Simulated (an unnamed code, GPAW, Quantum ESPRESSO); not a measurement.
# Bands by layer and vacuum level of the (100) face of bcc Na (6-atom slab), part 6 of 8

Aim: the bands that angle-resolved photoemission would see on the (100) face of bcc Na (6-atom slab), and the vacuum level.

unnamed code, Quantum ESPRESSO 7.5 and GPAW 26.7.0; DFT, LDA, plane-wave PAW, default files, scalar-relativistic (the session's first sound run).

So far, work function, upper face (eV): step 3 (relaxing the atoms, LDA) 2.79; step 4 (bands by layer, LDA) 2.84; step 6 (Quantum ESPRESSO: planar potential) 2.85.

### Step 9. The same cell in GPAW

This step: DFT, LDA, PAW datasets of GPAW, plane waves, scalar-relativistic (GPAW 26.7.0).

GPAW, with its own PAW datasets and plane waves, is a further check on the main run's cell.

File run.py:

```python
import json
import numpy as np
from ase import Atoms
from ase.parallel import paropen
from gpaw import GPAW, PW, FermiDirac, Mixer, MixerDif, setup_paths

atoms = Atoms(['Na', 'Na', 'Na', 'Na', 'Na', 'Na'],
              cell=[[4.282, 0.0, 0.0], [0.0, 4.282, 0.0], [0.0, 0.0, 26.705]],
              scaled_positions=[[1.0, 1.0, 0.678467], [0.5, 0.5, 0.609706], [1.0, 1.0, 0.540086], [0.5, 0.5, 0.459914], [1.0, 1.0, 0.390294], [0.5, 0.5, 0.321533]],
              pbc=(True, True, True))
params = dict(mode=PW(420),
              xc='LDA',
              kpts={'size': (10, 10, 1), 'gamma': True},
              occupations=FermiDirac(0.05),
              nbands=-14,
              maxiter=200,
              txt='gs.txt',
              mixer=Mixer(0.05, 8, 80))
atoms.calc = calc = GPAW(**params)
atoms.get_potential_energy()
ef = calc.get_fermi_level()
nk, ns = len(calc.get_ibz_k_points()), calc.get_number_of_spins()
out = dict(free=atoms.get_potential_energy(force_consistent=True), ef=ef, nel=calc.get_number_of_electrons(), cell=atoms.cell[:], frac=atoms.get_scaled_positions(wrap=False),
           eig=[[calc.get_eigenvalues(k, s) for k in range(nk)] for s in range(ns)], forces=atoms.get_forces(apply_constraint=False))
out['v'] = calc.get_electrostatic_potential().mean(axis=(0, 1))
out['site_potential'] = calc.get_atomic_electrostatic_potentials()
dos = calc.dos(shift_fermi_level=False)
e = ef + np.arange(-30, 12, 0.05)
out['e'], out['dos'] = e - ef, dos.raw_dos(e, width=0.15)
kpts = [[0.5, 0.5, 0.0], [0.475, 0.475, 0.0], [0.45, 0.45, 0.0], [0.425, 0.425, 0.0], ..., [0.5, 0.464286, 0.0]]  # list cut here
bands = calc.fixed_density(kpts=kpts, symmetry='off', txt='bands.txt', convergence={'bands': -3})
out['band_e'] = [[bands.get_eigenvalues(k, s) for k in range(len(kpts))] for s in range(ns)]
bands.write('bands.gpw', mode='all')
with paropen('out.json', 'w') as f:
    json.dump(out, f, default=lambda a: a.tolist())
```

Started as:

```bash
$ OMP_NUM_THREADS=1 mpirun -n 8 gpaw python run.py > run.log
```

Output:

```text
__  _  _
 | _ |_)|_||  |
 |__||  | ||/\| - 26.7.0

units:  Angstrom and eV
cores:  8
OpenMP: True

Versions:

Paths:

Git-hashes:

OMP_NUM_THREADS: 1

Environment variables:
  GPAW_CPUPY:          False
  GPAW_DEBUG:          False
  GPAW_MPI_BACKEND:    cgpaw
  GPAW_MPI_OPTIONS:    None
  GPAW_NO_C_EXTENSION: False
  GPAW_NO_GPU_MPI:     False
  GPAW_TRACE:          False
  GPAW_USE_GPUS:       False

Input parameters:
  mode=PW(ecut=420.0),
  kpts=MonkhorstPack(size=(10, 10, 1), gamma=True),
  maxiter=200,
  mixer=Pulay(name='pulay', nmaxold=8, beta=0.05, weight=80, sigma=0.015, g_ss=None),
  nbands=-14,
  occupations=Occupations(name='fermi-dirac', width=0.05, fixmagmom=False),
  xc=XC(name='LDA')

Diagonalizing LCAO Hamiltonian
Converting LCAO to pw mode
    .----------.
   /|          |
  / |          |
 *  |          |
 |  |          |
 |  |          |
 |  |          |
 |  |          |
 |  |          |
 |  |          |
 |  |          |
 |  |          |
 |  |          |
 |  |          |
 Na |   Na     |
 |  |          |
 |  |          |
 |  |          |
 Na |          |
 |  |   Na     |
 |  |          |
 |  |          |
 |  |          |
 Na |          |
 |  |   Na     |
 |  |          |
 |  |          |
 |  |          |
 |  |          |
 |  |          |
 |  |          |
 |  |          |
 |  |          |
 |  .----------.
 | /          /
 |/          /
 *----------*

Atoms  # Å, Bohr magnetons
|   | symbol |        x |        y |         z |    initial magnetic moments |
|---|--------|----------|----------|-----------|-----------------------------|
| 0 |     Na | 4.282000 | 4.282000 | 18.118461 | ( 0.0000,  0.0000,  0.0000) |
| 1 |     Na | 2.141000 | 2.141000 | 16.282199 | ( 0.0000,  0.0000,  0.0000) |
| 2 |     Na | 4.282000 | 4.282000 | 14.422997 | ( 0.0000,  0.0000,  0.0000) |
| 3 |     Na | 2.141000 | 2.141000 | 12.282003 | ( 0.0000,  0.0000,  0.0000) |
| 4 |     Na | 4.282000 | 4.282000 | 10.422801 | ( 0.0000,  0.0000,  0.0000) |
| 5 |     Na | 2.141000 | 2.141000 |  8.586539 | ( 0.0000,  0.0000,  0.0000) |

Unit cell  # Å
| periodic |        x |        y |         z |   lengths |    angles |
|----------|----------|----------|-----------|-----------|-----------|
|      yes | 4.282000 | 0.000000 |  0.000000 |  4.282000 | 90.000000 |
|      yes | 0.000000 | 4.282000 |  0.000000 |  4.282000 | 90.000000 |
|      yes | 0.000000 | 0.000000 | 26.705000 | 26.705000 | 90.000000 |

Number of symmetries: 8
Symmetry operations  # r_c * U_cc + t_c -> r_c
|   | kind |            matrix            |
|---|------|------------------------------|
| 0 |  E   |  1, 0, 0,  0, 1, 0,  0, 0, 1 |
| 1 |  σ   |  1, 0, 0,  0,-1, 0,  0, 0, 1 |
| 2 |  σ   |  0, 1, 0,  1, 0, 0,  0, 0, 1 |
| 3 |  C4  |  0, 1, 0, -1, 0, 0,  0, 0, 1 |
| 4 |  C4  |  0,-1, 0,  1, 0, 0,  0, 0, 1 |
| 5 |  σ   |  0,-1, 0, -1, 0, 0,  0, 0, 1 |
| 6 |  σ   | -1, 0, 0,  0, 1, 0,  0, 0, 1 |
| 7 |  C2  | -1, 0, 0,  0,-1, 0,  0, 0, 1 |

BZ-sampling:
  Number of BZ points: 100
  Number of IBZ points: 21

  Monkhorst-Pack size: [10, 10, 1]
  Monkhorst-Pack shift: [0.05, 0.05, 0.0]

K-points  # in reciprocal-cell coordinates
|     |                                coordinates |     weight |
|-----|--------------------------------------------|------------|
|   0 | (  0.00000000,   0.00000000,   0.00000000) | 0.01000000 |
|   1 | (  0.10000000,   0.00000000,   0.00000000) | 0.04000000 |
|   2 | (  0.10000000,   0.10000000,   0.00000000) | 0.04000000 |
|   3 | (  0.20000000,   0.00000000,   0.00000000) | 0.04000000 |
|   4 | (  0.20000000,   0.10000000,   0.00000000) | 0.08000000 |
|   5 | (  0.20000000,   0.20000000,   0.00000000) | 0.04000000 |
|   6 | (  0.30000000,   0.00000000,   0.00000000) | 0.04000000 |
|   7 | (  0.30000000,   0.10000000,   0.00000000) | 0.08000000 |
|   8 | (  0.30000000,   0.20000000,   0.00000000) | 0.08000000 |
|   9 | (  0.30000000,   0.30000000,   0.00000000) | 0.04000000 |
| ... |                                            |            |
|  20 | (  0.50000000,   0.50000000,   0.00000000) | 0.01000000 |

Plane wave coefficients: 9606
Cutoff: 420.0 eV

Spin-components: 1 (collinear spins)
Bands:           35
Projectors:      30
Spin-degeneracy: 2
Datatype:        complex128

  Storage: CPU
  Wave functions: 111_684_720 bytes (13_960_590 per core)
  Projectors: 63_819_840 bytes (7_977_480 per core)

Parallelization:
  kpt:    8
  domain: 1
  band:   1

Density:
  Valence electrons: 42.0
  Components: 1
  Grid points: [ 21  21 128]
  Charge: 0.0  # |e|

Potential:
  Grid points: [ 21  21 128]

species:
  Na:
    name:    Sodium
    Z:       11.0
    valence: 7
    core:    4
    charge:  0.0  # [|e|]
    file:    Na.LDA.gz
    compensation charges:
      type: gauss
      rc: 0.37  # [Å]
      lmax: 2
    cutoffs:
      filter: 2.17  # [Å]
      core: 2.59  # [Å]
    projectors
    | kind |    occ | energy [eV] | rcut [Å] |
    |------|--------|-------------|----------|
    |   3s |  1.000 |      -2.819 |    1.201 |
    |   2p |  6.000 |     -28.826 |    1.217 |
    |   3p |  0.000 |      -0.774 |    1.217 |
    |    s |        |      24.392 |    1.201 |
    |    d |        |       0.000 |    1.238 |

    Using partial waves for Na as LCAO basis

Reference energy: -26392.251266  # eV

eigensolver:
  PPCG
  Converge bands: occupied
  niter=2

density mixing:
  Pulay-Mixer
  Linear mixing parameters: 0.05
  Old densities: 8
  Fourier metric: weight=80, sigma=0.015

occupation numbers:
  Fermi-Dirac:
    width: 0.0500  # eV

poisson solver:
  ecut: 3360.0  # eV

xc functional:
  name: None

convergence criteria:
- Maximum [total energy] change in last 3 cyles: 0.0005 eV / valence electron
- Maximum integral of absolute [dens]ity change: 0.0001 electrons / valence electron
- Maximum integral of absolute [eigenst]ate change: 4e-08 eV^2 / valence electron
maximum number of iterations: 200

SCF iterations
|iter     |      energy | eigst |  dens |
|---------|-------------|-------|-------|
|iter:   1|   -8.314634 | -0.48 |       |
|iter:   2|   -8.261874 | -2.17 | -1.50 |
|iter:   3|   -8.223798 | -3.20 | -1.58 |
|iter:   4|   -8.194640 | -3.23 | -1.68 |
|iter:   5|   -8.193464 | -3.74 | -1.95 |
|iter:   6|   -8.192572c| -3.84 | -2.08 |
|iter:   7|   -8.192341c| -4.73 | -2.79 |
|iter:   8|   -8.191849c| -5.06 | -2.84 |
|iter:   9|   -8.191749c| -5.02 | -3.08 |
|iter:  10|   -8.191751c| -6.23 | -3.90 |
|iter:  11|   -8.191751c| -7.12 | -3.95 |
|iter:  12|   -8.191752c| -7.61c| -4.30c|

Converged in 12 steps
Energy contributions relative to reference atoms: (reference = -26392.251266)

Energy contributions:
  Kinetic:           5.848182
  Coulomb:          -5.090145
  Zero:             -0.245640
  External:          0.000000
  Xc:               -8.691708
  Entropy:          -0.024879
  Spinorbit:         0.000000
  ----------------------------
  Free energy:      -8.204191
  Extrapolated:     -8.191752

dipole moment: (-12.143742, -12.143742, -0.000159)  # |e|*Ang

Fermi level: -1.453
Eigenvalues  # (at kpt = [0.000, 0.000, 0.000])
| band index |      eig [eV] | occ [0-2] |
|------------|---------------|-----------|
|          0 |       -26.802 |     2.000 |
|        ... |               |           |
|         14 |       -26.410 |     2.000 |
|         15 |       -26.408 |     2.000 |
|         16 |       -26.404 |     2.000 |
|         17 |       -26.404 |     2.000 |
|         18 |        -4.611 |     2.000 |
|         19 |        -4.069 |     2.000 |
|         20 |        -3.020 |     2.000 |
|         21 |        -1.878 |     2.000 |
|         22 |        -0.734 |     0.000 |
|         23 |         0.352 |     0.000 |
|         24 |         1.056 |     0.000 |
|         25 |         1.836 |     0.000 |
|         26 |         1.890 |     0.000 |
|         27 |         3.159 |     0.000 |
|         28 |         3.159 |     0.000 |
|         29 |         3.310 |     0.000 |
|        ... |               |           |
|         34 |         5.350 |     0.000 |

No gap
No difference between direct/indirect transitions

Forces  # eV/Ang
|        x |       y |        z |
|----------|---------|----------|
|  0.00000 | 0.00000 |  0.02046 |  # Na   0
|  0.00000 | 0.00000 | -0.02085 |  # Na   1
|  0.00000 | 0.00000 | -0.09825 |  # Na   2
| -0.00000 | 0.00000 |  0.09828 |  # Na   3
|  0.00000 | 0.00000 |  0.02083 |  # Na   4
|  0.00000 | 0.00000 | -0.02049 |  # Na   5

```

Numbers from this step:

| Property | Result |
| --- | --- |
| free energy | -8.204 eV |
| Fermi energy | -1.453 eV |
| work function, upper face | 2.845 eV |
| work function, lower face | 2.845 eV |
| DOS at the Fermi level | 3.068 states/eV/cell |

A(k,E), total over k along the path and E. Zero: Fermi level.

Ten even steps from '0' (0.01 eV⁻¹) to '9' (5.48 eV⁻¹), each cell a mean:
```
556655668632123543423445447675
677444575222222443132111137956
775667632222222342433234542697
987774331100000134233432124569
965423111222222223333123442269
342221221001110012433543224553
013112012211111221153122455410
001211210012221001224555552000
000222112110001122124554210000
000012210122222101222100000000
000001222100000122210000000000
000000022222222222000000000000
000000001222222210000000000000
000000000000000000000000000000
000000000000000000000000000000
000000000000000000000000000000
000000000000000000000000000000
000000000000000000000000000000
000000000000000000000000000000
000000000000000000000000000000
000000000000000000000000000000
000000000000000000000000000000
```
Columns: k along the path (Å⁻¹) from 0 to 2.50; rows upwards: E (eV) from -7.7 to 3.07.

Peaks of A(k,E) at the labelled points: for each region the eleven nearest the zero at most, each over 6 % of that point's highest, and the highest may be left out; weight and spread sum the levels within three half widths or 0.3 eV, so near peaks share levels. Peaks of the spectral function, the first 40 of 51 rows:

| point | weight on | E (eV) | A (1/eV) | weight near the peak | rms spread of levels (eV) |
| --- | --- | --- | --- | --- | --- |
| M | total | 0.76 | 5.419 | 4 | 0.188 |
| M | total | 1.16 | 8.615 | 6 | 0.204 |
| M | total | 1.68 | 5.461 | 2 | 0 |
| M | total | 2.22 | 5.235 | 2 | 0 |
| M | total | 2.68 | 5.047 | 2 | 0 |
| M | top | 0.76 | 1.493 | 1.052 | 0.188 |
| M | top | 1.18 | 3.015 | 1.919 | 0.197 |
| M | top | 1.68 | 2.039 | 0.763 | 0 |
| M | top | 2.22 | 1.722 | 0.642 | 0 |
| M | top | 2.68 | 1.807 | 0.722 | 0 |
| M | middle | 0.74 | 2.441 | 1.895 | 0.188 |
| M | middle | 1.12 | 2.749 | 2.162 | 0.2 |
| M | middle | 1.68 | 1.382 | 0.473 | 0 |
| M | middle | 2.22 | 1.788 | 0.716 | 0 |
| M | middle | 2.68 | 1.427 | 0.553 | 0 |
| Γ | total | -3.16 | 2.305 | 1 | 0 |
| Γ | total | -2.62 | 2.337 | 1 | 0 |
| Γ | total | -1.56 | 2.234 | 1 | 0 |
| Γ | total | -0.42 | 2.23 | 1 | 0 |
| Γ | total | 0.72 | 2.243 | 1 | 0 |
| Γ | total | 1.8 | 2.309 | 1 | 0 |
| Γ | total | 2.5 | 2.374 | 1 | 0 |
| Γ | top | -3.16 | 0.628 | 0.26 | 0 |
| Γ | top | -2.62 | 0.995 | 0.441 | 0 |
| Γ | top | -1.56 | 0.739 | 0.329 | 0 |
| Γ | top | -0.42 | 0.853 | 0.384 | 0 |
| Γ | top | 0.72 | 0.91 | 0.41 | 0 |
| Γ | top | 1.8 | 0.785 | 0.348 | 0 |
| Γ | top | 2.5 | 0.444 | 0.178 | 0 |
| Γ | middle | -3.16 | 1.046 | 0.481 | 0 |
| Γ | middle | -2.62 | 0.343 | 0.119 | 0 |
| Γ | middle | -1.56 | 0.749 | 0.342 | 0 |
| Γ | middle | -0.42 | 0.505 | 0.227 | 0 |
| Γ | middle | 0.72 | 0.347 | 0.153 | 0 |
| Γ | middle | 1.8 | 0.403 | 0.181 | 0 |
| Γ | middle | 2.5 | 0.14 | 0.049 | 0 |
| X | total | -1.08 | 4.621 | 2 | 0 |
| X | total | -0.56 | 4.683 | 2 | 0 |
| X | total | 0.46 | 4.466 | 2 | 0 |
| X | total | 1.58 | 4.427 | 2 | 0 |

The planar mean, electrostatic potential oscillates, so the rows of the table below give means over windows of 1.93 Å about each position, cut where the curve ends. Its maxima inside the range that stand out by 2 % of the span (Å: eV): 9.5: 0.501, 11.4: 0.556, 13.4: 1.21, 15.3: 0.556, 17.2: 0.501. Its minima: 8.6: -1.57, 10.4: -1.45, 12.3: -1.37, 14.4: -1.37, 16.3: -1.45, 18.2: -1.57.

From the Fermi level. Table of planar mean, electrostatic potential by z; means over each step:

| z (Å) | planar mean, electrostatic potential (eV) |
| --- | --- |
| 0.96 | 2.84 |
| 2.90 | 2.84 |
| 4.83 | 2.83 |
| 6.76 | 2.33 |
| 8.69 | -0.307 |
| 10.62 | -0.321 |
| 12.55 | -0.0687 |
| 14.48 | -0.178 |
| 16.41 | -0.329 |
| 18.34 | -0.126 |
| 20.27 | 2.53 |
| 22.20 | 2.83 |
| 24.13 | 2.84 |
| 26.06 | 2.84 |

The DOS by E, zero at the Fermi level; read off at these points:

E (eV), DOS (states/eV/cell) and a bar:
```
    -4.45       0.00 
    -4.15       0.00 
    -3.95       0.00 
    -3.65       0.00 
    -3.35       0.03 
    -3.15       0.40 ##
    -2.85       0.80 ####
    -2.55       1.12 #####
    -2.25       1.65 ########
    -2.05       1.20 ######
    -1.75       1.98 #########
    -1.45       1.86 #########
    -1.25       2.22 ##########
    -1.15       2.91 ##############
    -0.95       2.40 ###########
    -0.65       2.02 #########
    -0.45       2.84 #############
    -0.15       3.40 ################
    -0.05       3.17 ###############
     0.15       3.00 ##############
     0.35       3.07 ##############
     0.65       3.37 ################
     0.95       4.12 ###################
     1.05       4.18 ###################
     1.15       4.06 ###################
     1.45       3.56 #################
     1.75       4.46 #####################
     2.05       4.66 ######################
     2.25       4.48 #####################
     2.55       5.30 #########################
     2.75       6.47 ##############################
     2.85       6.00 ############################
     3.05       4.18 ###################
     3.25       6.24 #############################
     3.35       5.96 ############################
```

Levels are drawn here with a half width of 0.15 eV, so heights of A(k,E) don't compare between steps with other widths.

[end of part 6 of 8]

[Logs are printed without paths, hosts, clocks, repeated set-up lines and the standing remarks that a program may print on its own settings, such as how far it seeks lower states.]

[Hosts, paths, dates, database ids (printed as entryN), source tags and the programs' standing remarks are cut or masked in the printed files.]

[Maps of the electrostatic potential energy from the unnamed code leave out the sawtooth potential of an applied field or a dipole correction, so their vacuum need not be flat; work functions include it.]
